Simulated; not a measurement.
# Lattice dynamics of CeSb (Fm-3m)

How does CeSb (Fm-3m) vibrate, and is this structure a minimum?

Calculated with an electronic-structure code; DFT PBEsol, scalar-relativistic, plane waves, PAW.

The database entry behind the starting cell differs from later determinations by our own check (about 0.3 % short), so it need not match the best structure at ambient conditions.

In doubt: a part-filled 4f shell, where there is one, can sit in one of many states (steps 2, 3, 4, 6), so energies may not be the lowest and differences between runs may mislead; derivatives with an open 4f shell can jump between states (steps 2, 3, 4, 6), which bears on forces and vibrations; warnings of the run leave room for a lower electronic state (steps 3, 4), so energies may not be the lowest and differences between runs may mislead.

## 1. The structure

It takes space group Fm-3m (No. 225, cubic). Conventional cell: a = 6.399 Å, b = 6.399 Å, c = 6.399 Å, α = 90.00°, β = 90.00°, γ = 90.00°. Nearest to Ce lie 6 Sb at 3.20 Å. Nearest to Sb lie 6 Ce at 3.20 Å. Farther neighbours are not listed.

## 2. A magnetic order at the starting cell, 2 atoms

Phonons depend on the magnetic state, so simple orders are compared first, at the starting cell. This run starts ferromagnetic.

The input, input.yaml:

```yaml
crystal:
  lattice:
    - [0.0, 3.1995, 3.1995]
    - [3.1995, 0.0, 3.1995]
    - [3.1995, 3.1995, 0.0]
  atoms:
    - { symbol: Ce, position: [0.0, 0.0, 0.0], spin: 1.0 }
    - { symbol: Sb, position: [0.5, 0.5, 0.5] }
kpoints:
  mp_grid: { grid: [8, 8, 8] }
hamiltonian:
  xc: pbesol
scf:
  occupations: { method: gaussian, width: 0.05 }
  max_iter: 100
output:
  forces: true
  stress: true
  eigenvalues: true
  populations: true
magnetization:
  spin_polarized: true
```

Launch:

```bash
$ dft run input.yaml --threads 8 --pin off --max-ram 14336MiB --backend cpu --events-out ev --progress --plain --runs-dir out
```

Numbers of over 12 decimals in the logs are rounded to 6 here.

The log of the run:

```text
Ce: projections on atomic orbitals take those of the free atom [Kr 4d10] 4f1 5s2 5p6 5d1 6s2, of charge +0.00 (hamiltonian.pseudopotentials.projection_atoms); the dataset's partial waves leave at most 1.4e-5 of an orbital's norm unspanned inside its sphere
band count auto-derived: 24 (N_el = 27.0; filled up to band 14; 18 by the electrons, moments and atoms)
[...]
k-point 2 ↑: bands = [... 10 lower, 8.1988, 9.0781, 9.0781, 10.3835, 10.7102, 10.7194, 10.7194, 10.7879, ... 6 higher]
  k-point 28 ↓: bands = [... 10 lower, 8.3456, 8.7155, 8.7155, 10.9811, 10.9811, 11.1314, 11.1314, 11.2040, ... 6 higher]
--- Löwdin populations: 2 sites ---
  site symbol       q [e]    m [muB]
     0     Ce     11.8031     0.9049
     1     Sb     15.1611    -0.0626
  spilling = 0.001326 (of n_electrons = 27.000000)
[key lines of the parts left out:]
SCF converged after 12 iterations
Magnetization: 0.8505 μB (13.9252 up, 13.0748 down)
Free energy (F): -12894.844623 eV
Fermi energy:    10.514539 eV
P = ⅓ Tr σ = -3.2431 GPa (-32.431 kbar)
```

Wall time 2.6 s (8 threads of Intel Xeon Platinum 8488C (Sapphire Rapids), shared host); peak memory 0.54 GiB; 9.5 s of CPU time.

This step gave:

```yaml
magnetization: 0.8505 μB
absolute_magnetization: 0.9186 μB
site_moments: 0.7962, -0.03174 μB
pressure: -3.243 GPa
volume_per_atom: 32.75 Å³
gap_on_the_k_mesh: 0 eV
```

The cell carries a net spin moment of 0.85 μB and an absolute one of 0.92 μB.

## 3. A magnetic order at the starting cell, 4 atoms

Phonons depend on the magnetic state, so simple orders are compared first, at the starting cell. This run starts antiferromagnetic, q = (0.5, 0.5, 0.5).

System of this step: CeSb (Fm-3m). The structure is cubic, space group Fm-3m (No. 225). The conventional cell has a = 6.399 Å, b = 6.399 Å, c = 6.399 Å, α = 90.00°, β = 90.00°, γ = 90.00°. Ce has 6 Sb at 3.20 Å nearest. Sb has 6 Ce at 3.20 Å nearest. Farther neighbours are not listed.

input.yaml, the sections that differ from step 2:

```yaml
crystal:
  lattice:
    - [3.1995, 0.0, -3.1995]
    - [3.1995, -3.1995, 0.0]
    - [-3.1995, -3.1995, -6.399]
  atoms:
    - { symbol: Ce, position: [0.0, 0.5, 0.5], spin: -1.0 }
    - { symbol: Ce, position: [0.0, 0.0, 0.0], spin: 1.0 }
    - { symbol: Sb, position: [0.5, 0.25, 0.75] }
    - { symbol: Sb, position: [0.5, 0.75, 0.25] }
kpoints:
  mp_grid: { grid: [9, 9, 9] }
# hamiltonian, scf, output, magnetization: as in step 2
```

The log of the run:

```text
[...]
Crystal: 4 atoms, lattice volume = 131.011 Å³
Basis set: ecut = 420 eV, 2503 PW (Γ), exchange–correlation on 64×64×108 points (8 copies of the dense FFT grid, shifted against one another)
Bands: 46, of which v1, the nominal top of the filled ones, is band 27 counted from 1 (26 counted from 0)
Symmetry: 12 space group operations
[...]
k-point 84 ↓: bands = [... 23 lower, 8.6495, 8.7969, 8.8274, 10.5763, 10.5994, 10.6099, 10.6624, 10.7115, ... 15 higher]
--- Löwdin populations: 4 sites ---
  site symbol       q [e]    m [muB]
     0     Ce     11.8025    -0.8479
     1     Ce     11.8025     0.8479
     2     Sb     15.1630    -0.0000
     3     Sb     15.1630    -0.0000
  spilling = 0.001279 (of n_electrons = 54.000000)
[key lines of the parts left out:]
SCF converged after 14 iterations
Magnetization: 0.0000 μB (27.0000 up, 27.0000 down)
Free energy (F): -25789.661900 eV
Fermi energy:    10.535607 eV
P = ⅓ Tr σ = -3.0848 GPa (-30.848 kbar)
```

The job ended after 9.4 s (8 threads; peak memory 1.1 GiB).

The cell carries a net spin moment of 0.00 μB and an absolute one of 1.72 μB, so the moments cancel.

## 4. A magnetic order at the starting cell, 4 atoms (run 2)

Phonons depend on the magnetic state, so simple orders are compared first, at the starting cell. This run starts antiferromagnetic, q = (0.5, 0.5, 0).

input.yaml, the sections that differ from step 3:

```yaml
crystal:
  lattice:
    - [3.1995, -3.1995, 0.0]
    - [-3.1995, -3.1995, 0.0]
    - [0.0, 0.0, -6.399]
  atoms:
    - { symbol: Ce, position: [0.5, 0.5, 0.5], spin: -1.0 }
    - { symbol: Ce, position: [0.0, 0.0, 0.0], spin: 1.0 }
    - { symbol: Sb, position: [0.5, 0.5, 0.0] }
    - { symbol: Sb, position: [0.0, 0.0, 0.5] }
kpoints:
  mp_grid: { grid: [6, 6, 6] }
# hamiltonian, scf, output, magnetization: as in step 3
```

The log of the run:

```text
[...]
Crystal: 4 atoms, lattice volume = 131.011 Å³
Basis set: ecut = 420 eV, 2541 PW (Γ), exchange–correlation on 64×64×90 points (8 copies of the dense FFT grid, shifted against one another)
Bands: 46, of which v1, the nominal top of the filled ones, is band 27 counted from 1 (26 counted from 0)
Symmetry: 16 space group operations
[...]
k-point 39 ↓: bands = [... 23 lower, 8.6688, 8.6840, 8.6840, 10.5742, 10.5844, 10.5844, 10.6703, 10.7364, ... 15 higher]
--- Löwdin populations: 4 sites ---
  site symbol       q [e]    m [muB]
     0     Ce     11.8042    -0.8285
     1     Ce     11.8042     0.8285
     2     Sb     15.1614    -0.0214
     3     Sb     15.1614     0.0214
  spilling = 0.001272 (of n_electrons = 54.000000)
[key lines of the parts left out:]
SCF converged after 17 iterations
Magnetization: -0.0000 μB (27.0000 up, 27.0000 down)
Free energy (F): -25789.654987 eV
Fermi energy:    10.512963 eV
P = ⅓ Tr σ = -3.1260 GPa (-31.260 kbar)
```

Wall time 6.9 s (8 threads); peak memory 0.93 GiB; 44 s of CPU time.

The cell carries a net spin moment of 0.00 μB and an absolute one of 1.67 μB, so the moments cancel.

## 5. The orders compared

An antiferromagnetic start is carried into the relaxation if it ends more than 3 meV per atom below the ferromagnetic start.

This step gave:

- start carried on: ferromagnetic

Orders, by row:

```csv
starting order,atoms,energy from the first start (meV/atom),largest moment (μB),gap on mesh (eV),net moment of the cell (μB),order kept
ferromagnetic,2,0,0.8,0,0.85,yes
"antiferromagnetic, q = (0.5, 0.5, 0.5)",4,7.9,0.79,0,0,yes
"antiferromagnetic, q = (0.5, 0.5, 0)",4,9.5,0.76,0,0,yes
```

The start carried on is the ferromagnetic one.

## 6. Relaxation

The cell and atoms are relaxed, since residual forces and stress would shift the frequencies.

System of this step: CeSb (Fm-3m). The structure is cubic, space group Fm-3m (No. 225). The conventional cell has a = 6.399 Å, b = 6.399 Å, c = 6.399 Å, α = 90.00°, β = 90.00°, γ = 90.00°. Nearest to Ce lie 6 Sb at 3.20 Å. Sb has 6 Ce at 3.20 Å nearest. Farther neighbours are not listed.

The input, input.yaml:

```yaml
crystal:
  lattice:
    - [0.0, 3.1995, 3.1995]
    - [3.1995, 0.0, 3.1995]
    - [3.1995, 3.1995, 0.0]
  atoms:
    - { symbol: Ce, position: [0.0, 0.0, 0.0], spin: 0.89 }
    - { symbol: Sb, position: [0.5, 0.5, 0.5] }
kpoints:
  mp_grid: { grid: [12, 12, 12] }
hamiltonian:
  xc: pbesol
scf:
  occupations: { method: gaussian, width: 0.1 }
output:
  forces: true
  stress: true
  eigenvalues: true
  populations: true
  write_density: true
  write_potential: true
  elf: true
  volumetric_format: npy
magnetization:
  spin_polarized: true
relax:
  adjacent_minimum: "off"
  f_tol: 0.005
  max_steps: 80
  cell: { stress_tol: 0.05 }
```

The log of the run:

```text
Warning: where an SCF of this run starts from atoms to list the orders of its open shells, Ce (site 0, from 0) starts with 0.97 μB on its 4f shell, in the place of the 0.89 μB that the deck gives it: an open f shell starts with all that it can hold by Hund's first rule. To start from spheres of the given moment, type scf.initial_density.shell_occupations: []
[...]
Crystal: 2 atoms, lattice volume = 65.505 Å³
Basis set: ecut = 420 eV, 1243 PW (Γ), exchange–correlation on 64×64×64 points (8 copies of the dense FFT grid, shifted against one another)
Bands: 24, of which v1, the nominal top of the filled ones, is band 14 counted from 1 (13 counted from 0)
Symmetry: 48 space group operations
[...]
k-points: 72 of 1728
[...]
Starting moments: Σ|m| = 0.89 μB on 1 of 2 sites
[...]
SCF iter   1: F=—  HF=-12895.697144 eV  |F-HF|=—  |Δ(HF+E_count)|=         —  Δρ=6.56e-2 (↑5.52e-2 ↓6.56e-2)  dr2=3.49e0  dr2_m=2.81e-1  M=0.465 μB ∫|m|=0.488 μB  β_m=0.30  ethr=3.10e-3  ⟨swp⟩=5.8  Hψ=16937  notcnv=0
[...]
SCF iter  14: F=-12894.856194 eV  HF=-12894.856194 eV  |F-HF|=6.33e-9  |Δ(HF+E_count)|=   1.56e-9  Δρ=2.85e-6 (↑2.85e-6 ↓3.20e-7)  dr2=6.79e-9  dr2_m=1.03e-9  M=0.849 μB ∫|m|=0.917 μB  ethr=8.40e-11  ⟨swp⟩=5.2  Hψ=15783  notcnv=0
SCF 1 converged in 14 iterations: F = -12894.856194 eV  dr2 = 6.79e-9
[...]
relax step   1: F+E_penalty+E_count = -12894.85619420 eV  Δ(F+E_penalty+E_count) = +0.000e0 eV  max|allowed force component| = 2.351e-28 eV/Å  Δτ_max = 0.0000 Å  P = -3.150 GPa  Ω = 65.505 Å³  (14 SCF iters, dr2 threshold 1.00e-7 eV, accepted)
Crystal: 2 atoms, lattice volume = 59.585 Å³
Basis set: ecut = 420 eV, 1211 PW (Γ), exchange–correlation on 64×64×64 points (8 copies of the dense FFT grid, shifted against one another)
[...]
Starting moments: Σ|m| = 0.89 μB on 1 of 2 sites; this step starts from the density that it was given
[...]
iter 1 solved again at ethr=7.66e-5 eV; its pass at ethr=3.10e-3 eV (dr2=2.07e-2 eV) is discarded
[...]
SCF iter  10: F=-12894.889735 eV  HF=-12894.889735 eV  |F-HF|=1.18e-9  |Δ(HF+E_count)|=   3.32e-9  Δρ=1.43e-6 (↑1.43e-6 ↓1.86e-7)  dr2=1.35e-9  dr2_m=2.60e-10  M=0.723 μB ∫|m|=0.769 μB  ethr=6.14e-11  ⟨swp⟩=5.8  Hψ=16455  notcnv=0
SCF 2 converged in 10 iterations: F = -12894.889735 eV  dr2 = 1.35e-9
relax step   2: F+E_penalty+E_count = -12894.88973461 eV  Δ(F+E_penalty+E_count) = -3.354e-2 eV  max|allowed force component| = 2.636e-29 eV/Å  Δτ_max = 0.0000 Å  P = +1.853 GPa  Ω = 59.585 Å³  energy of the carried Pulay correction = +8.469e-4 eV  (10 SCF iters, dr2 threshold 2.00e-7 eV, accepted)
Crystal: 2 atoms, lattice volume = 61.648 Å³
[...]
SCF iter   8: F=-12894.899524 eV  HF=-12894.899524 eV  |F-HF|=1.32e-8  |Δ(HF+E_count)|=   3.59e-8  Δρ=4.06e-6 (↑4.06e-6 ↓5.49e-7)  dr2=1.38e-8  dr2_m=2.15e-9  M=0.775 μB ∫|m|=0.830 μB  ethr=1.09e-10  ⟨swp⟩=6.0  Hψ=19216  notcnv=0
SCF 3 converged in 8 iterations: F = -12894.899524 eV  dr2 = 1.38e-8
relax step   3: F+E_penalty+E_count = -12894.89952378 eV  Δ(F+E_penalty+E_count) = -9.789e-3 eV  max|allowed force component| = 3.520e-29 eV/Å  Δτ_max = 0.0000 Å  P = -0.221 GPa  Ω = 61.648 Å³  energy of the carried Pulay correction = +5.428e-4 eV  (8 SCF iters, dr2 threshold 2.00e-7 eV, accepted)
[...]
relax step   4: F+E_penalty+E_count = -12894.89972111 eV  Δ(F+E_penalty+E_count) = -1.973e-4 eV  max|allowed force component| = 2.340e-29 eV/Å  Δτ_max = 0.0000 Å  P = -0.011 GPa  Ω = 61.422 Å³  energy of the carried Pulay correction = +5.756e-4 eV  (5 SCF iters, dr2 threshold 1.22e-7 eV, accepted)
Basis set: ecut = 420 eV, 1243 PW (Γ), exchange–correlation on 60×60×60 points (8 copies of the dense FFT grid, shifted against one another)
[...]
SCF iter   8: F=-12894.899140 eV  HF=-12894.899140 eV  |F-HF|=1.82e-12  |Δ(HF+E_count)|=  3.64e-12  Δρ=2.59e-8 (↑2.59e-8 ↓5.26e-9)  dr2=5.95e-13  dr2_m=7.71e-14  M=0.770 μB ∫|m|=0.824 μB  ethr=1.00e-12  ⟨swp⟩=4.0  Hψ=12924  notcnv=0
SCF 5 converged in 8 iterations: F = -12894.899140 eV  dr2 = 5.95e-13
relax step   5: F+E_penalty+E_count = -12894.89913973 eV  Δ(F+E_penalty+E_count) = +5.814e-4 eV  max|allowed force component| = 1.127e-29 eV/Å  Δτ_max = 0.0000 Å  P = -0.012 GPa  Ω = 61.422 Å³  stress off target by 1.21e-2 GPa  SCF on the basis re-selected at this cell (its energy is not comparable with the rows above)  (8 SCF iters)
basis re-selected at this cell: Δ(F+E_penalty+E_count) = +5.814e-4 eV, ΔP = -0.001 GPa vs the last step (what re-selecting the basis moved, of the pressure what is left beyond the Pulay correction that the steps carried, after the strain that the cell walked since its last selection, with what the two solves' SCF thresholds leave and, on support functions, any second-order correction that the steps lacked; it is no measure of the basis error at this ecutwfc). The dense FFT grid was sized anew with the basis: this SCF ran on 30×30×30 points, the steps before it on 32×32×32, so part of this shift can come from that change (see relax.cell in the input reference). [rest of the remark cut]
SCF converged after 8 iterations
Magnetization: 0.7704 μB (13.8852 up, 13.1148 down)
Absolute magnetization: 0.8249 μB (∫|ρ↑−ρ↓|, with the PAW one-centre terms)
[...]
Per-site moments (μB) at R_I (Å): [(0.707559, 1.291781), (-0.025597, 1.291781)]
Free energy (F): -12894.899140 eV
[...]
Internal energy: -12894.870017 eV  (E = F + TS)
E sigma→0 (E₀):  -12894.884578 eV
Entropy (-TS):   -0.029123 eV (-14.561 meV/atom)
Fermi energy:    11.395162 eV
[...]
--- Stress (GPa, compression-positive) ---
       -0.012127      -0.000000      -0.000000
       -0.000000      -0.012127      -0.000000
       -0.000000       0.000000      -0.012127
  P = ⅓ Tr σ = -0.0121 GPa (-0.121 kbar)
--- Band table (eV; the first three rows and the last of 144) ---
  k-point 0 ↑: bands = [... 10 lower, 10.6609, 10.6609, 10.6609, 11.3227, 11.7305, 11.7305, 11.7305, 12.1729, ... 6 higher]
  k-point 1 ↑: bands = [... 10 lower, 10.4479, 10.5552, 10.5552, 11.3077, 11.6953, 11.6953, 11.7311, 11.9635, ... 6 higher]
  k-point 2 ↑: bands = [... 10 lower, 9.8138, 10.2536, 10.2536, 11.2830, 11.6366, 11.6366, 11.7309, 11.7326, ... 6 higher]
  k-point 71 ↓: bands = [... 10 lower, 9.1199, 9.5597, 9.5597, 11.8165, 11.8165, 11.9904, 11.9904, 12.0730, ... 6 higher]
--- Relaxed structure (4 steps of the walk, 4 accepted, 1 SCFs on fresh bases) ---
  F+E_penalty+E_count = -12894.89913973 eV   max|allowed force component| = 1.127e-29 eV/Å   (the final SCF, on the basis selected at the relaxed cell)
  cell:  # Å, volume = 61.4221 Å³
    - [0, 3.131590, 3.131590]
    - [3.131590, 0, 3.131590]
    - [3.131590, 3.131590, 0]
  atoms:
    - { symbol: Ce, position: [0, 0, 0] }
    - { symbol: Sb, position: [0.5, 0.5, 0.5] }
--- Löwdin populations: 2 sites ---
  site symbol       q [e]    m [muB]
     0     Ce     11.9149     0.8167
     1     Sb     15.0490    -0.0546
  spilling = 0.001337 (of n_electrons = 27.000000)
```

Elapsed: 9.3 s, on 8 threads; peak memory 0.68 GiB; 59 s of CPU time.

Step by step:

```csv
step,energy less that of the first step (eV),largest force component (eV/Å),pressure (GPa),volume (Å³)
1,0.0000,0.0000,-3.15,65.51
2,-0.0335,0.0000,1.85,59.58
3,-0.0433,0.0000,-0.22,61.65
4,-0.0435,0.0000,-0.01,61.42
5*,-0.0429,0.0000,-0.01,61.42
```

Relaxation steps marked * repeat the geometry before them on a plane-wave basis chosen anew for their cell, so energy and pressure can jump there.

Forces are held to the 48 operations that the run works with; a distortion that breaks them can't arise in this run.

```csv
"conventional cell, symmetrised",before,after,change
a (Å),6.399,6.263,-2.1 %
b (Å),6.399,6.263,-2.1 %
c (Å),6.399,6.263,-2.1 %
volume (Å³/atom),32.75,30.71,-6.2 %
```

The relaxed structure:

```xyz
2
Lattice="0.0000 3.1316 3.1316 3.1316 0.0000 3.1316 3.1316 3.1316 0.0000" Properties=species:S:1:pos:R:3 pbc="T T T"
Ce    0.0000    0.0000    0.0000
Sb    3.1316    3.1316    3.1316
```

Numbers from this step:

```
magnetization          : 0.7704 μB
absolute magnetization : 0.8249 μB
site moments           : 0.7076, -0.02560 μB
pressure               : -0.01213 GPa
volume per atom        : 30.71 Å³
```

Spin density in the ac plane of the conventional cell at fractional y = 0.000, with atoms of Ce and Sb within 0.2 Å of it.

Values in units of 1e-1 e/Å³, 9 rows by 16 columns, each cell a mean:
```
4.8 1.6 0.2 0.0 0.0 0.0 0.0 0.0 0.0 0.0 0.0 0.0 0.0 0.1 0.7 3.5
0.2 0.1 0.0 0.0 0.0 0.0 0.0 0.0 0.0 0.0 0.0 0.0 0.0 0.0 0.0 0.1
0.0 0.0 0.0 0.0 0.0 0.0 0.0 0.1 0.1 0.0 0.0 0.0 0.0 0.0 0.0 0.0
0.0 0.0 0.0 0.0 0.0 0.1 0.4 1.8 2.5 0.8 0.1 0.0 0.0 0.0 0.0 0.0
0.0 0.0 0.0 0.0 0.0 0.2 1.3 6.6 8.9 3.0 0.4 0.1 0.0 0.0 0.0 0.0
0.0 0.0 0.0 0.0 0.0 0.0 0.2 0.8 1.1 0.4 0.1 0.0 0.0 0.0 0.0 0.0
0.0 0.0 0.0 0.0 0.0 0.0 0.0 0.0 0.0 0.0 0.0 0.0 0.0 0.0 0.0 0.0
0.4 0.1 0.0 0.0 0.0 0.0 0.0 0.0 0.0 0.0 0.0 0.0 0.0 0.0 0.1 0.3
7.1 2.4 0.3 0.1 0.0 0.0 0.0 0.0 0.0 0.0 0.0 0.0 0.0 0.1 1.1 5.3
```
Columns run along a (6.3 Å), rows up along c (6.3 Å), edges of the conventional cell, whose origin can differ from the input's. Atoms in or near the plane, at fractional coordinates: Ce at (0.00, 0.00), Ce at (0.50, 0.50), Sb at (0.50, 0.00), Sb at (0.00, 0.50).

ELF of down spins in the ac plane of the conventional cell at fractional y = 0.000, with atoms of Ce and Sb within 0.2 Å of it. It is the smooth field of the valence electrons, not physical close to the nuclei.

Ten even steps from '0' (0.00) to '9' (0.85), each cell a mean:
```
49944641002553796
99723653224652599
86313665556741257
32112455555431123
55542112332113455
55662136774114765
23563279998425642
01463499469735520
00354597149735520
02463489799625531
34663258997315654
56652124542114666
43322233433222334
53112566566641124
98513664345651379
89833642013552699
18954530002553894
```
Columns run along a (6.3 Å), rows up along c (6.3 Å), edges of the conventional cell, whose origin can differ from the input's. Atoms in or near the plane, at fractional coordinates: Ce at (0.00, 0.00), Ce at (0.50, 0.50), Sb at (0.50, 0.00), Sb at (0.00, 0.50).

Electrostatic potential energy in the ac plane of the conventional cell at fractional y = 0.000, with atoms of Ce and Sb within 0.2 Å of it. With pseudopotentials it is smooth inside the atoms' cores, unlike the true potential.

Ten even steps from '0' (-48 eV) to '9' (14 eV), each cell a mean:
```
01489865555798620
23689975556899742
67899998778999976
89999999999999998
99999999899999999
78999987668999987
56799863225899865
55689841002699755
55689740002689755
55699852013799855
66899975446899976
89999998788999998
99999999999999999
78999999889999988
45799986667999864
02589965556899731
00479865555798620
```
Columns run along a (6.3 Å; values clipped at the 3rd and 97th percentile), rows up along c (6.3 Å), edges of the conventional cell, whose origin can differ from the input's. Atoms in or near the plane, at fractional coordinates: Ce at (0.00, 0.00), Ce at (0.50, 0.50), Sb at (0.50, 0.00), Sb at (0.00, 0.50).

In this step the volume went from 32.75 to 30.71 Å³/atom.

(Part 1 of 3 ends here.)

[Logs are printed without paths, hosts, clocks, repeated set-up lines and the standing remarks that a program may print on its own settings, such as how far it seeks lower states.]

[Hosts, paths, dates, database ids (printed as entryN), source tags and the programs' standing remarks are cut or masked in the printed files.]
